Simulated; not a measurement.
# AlAs (F-43m): refractive index against wavelength

The refractive index of AlAs (F-43m) below the direct gap (2.05 eV on the mesh) is read from one computed spectrum, n = √(Re ε).

Cell: a, b, c = 4.003, 4.003, 4.003 Å (primitive vectors), 2 atoms.

Method: PBE, independent particles, k-mesh 8×8×8 with interpolation inside its cells, Gaussian parameter 0.1 eV.

Launch of the response step: `dft run input.yaml --threads 4 --pin off --max-ram 8192MiB --backend cpu --events-out ev --progress --plain --runs-dir out`. The run took 3 s, on 4 threads of Intel(R) Xeon(R) 6975P-C (Granite Rapids) (shared host).

```tsv
wavelength (nm)	photon energy E (eV)	n
3000	0.413	3.1551
2000	0.620	3.1722
1550	0.800	3.1933
1310	0.946	3.2152
1064	1.165	3.2566
850	1.459	?
```

In the single-oscillator model n² − 1 = E₀E_d/(E₀² − E²), so 1/(n² − 1) = E₀/E_d − E²/(E₀E_d) is linear in E².

Working, on the rows shown:

| x = E² (eV²) | y = 1/(n² − 1) |
| --- | --- |
| 0.170801 | 0.111674 |
| 0.384302 | 0.110341 |
| 0.639837 | 0.108729 |
| 0.895757 | 0.107095 |
| 1.35784 | 0.104108 |

Means: x̄ = 0.68971, ȳ = 0.10839. Σ(x − x̄)(y − ȳ) = -0.005445, Σ(x − x̄)² = 0.8539. Slope = -0.005445 / 0.8539 = -0.006376; intercept = ȳ − slope · x̄ = 0.11279. Turned back into n, the line misses the rows shown by at most 0.00031.

Question: Predict the last column of the withheld row from the fit.

Answer: At x = 2.1276 the line gives y = 0.099221, that is 3.3284. The run gave 3.3321, so the extrapolation is off by 0.0037, 2 % of the range in the table.

Refitted with all rows, the slope is -0.006487 and the intercept 0.11285. These give E₀ = √(intercept/−slope) = 4.17 eV and E_d = E₀/intercept = 37.0 eV; E₀ is 2.0 times the direct gap. The electronic limit at long wavelengths, without lattice vibrations, is n = √(1 + 1/intercept) = 3.140. Excitons are left out and so are local fields; PBE gaps are as a rule too small. Spin-orbit coupling is left out.

[Logs are printed without paths, hosts, clocks, repeated set-up lines and the standing remarks that a program may print on its own settings, such as how far it seeks lower states.]
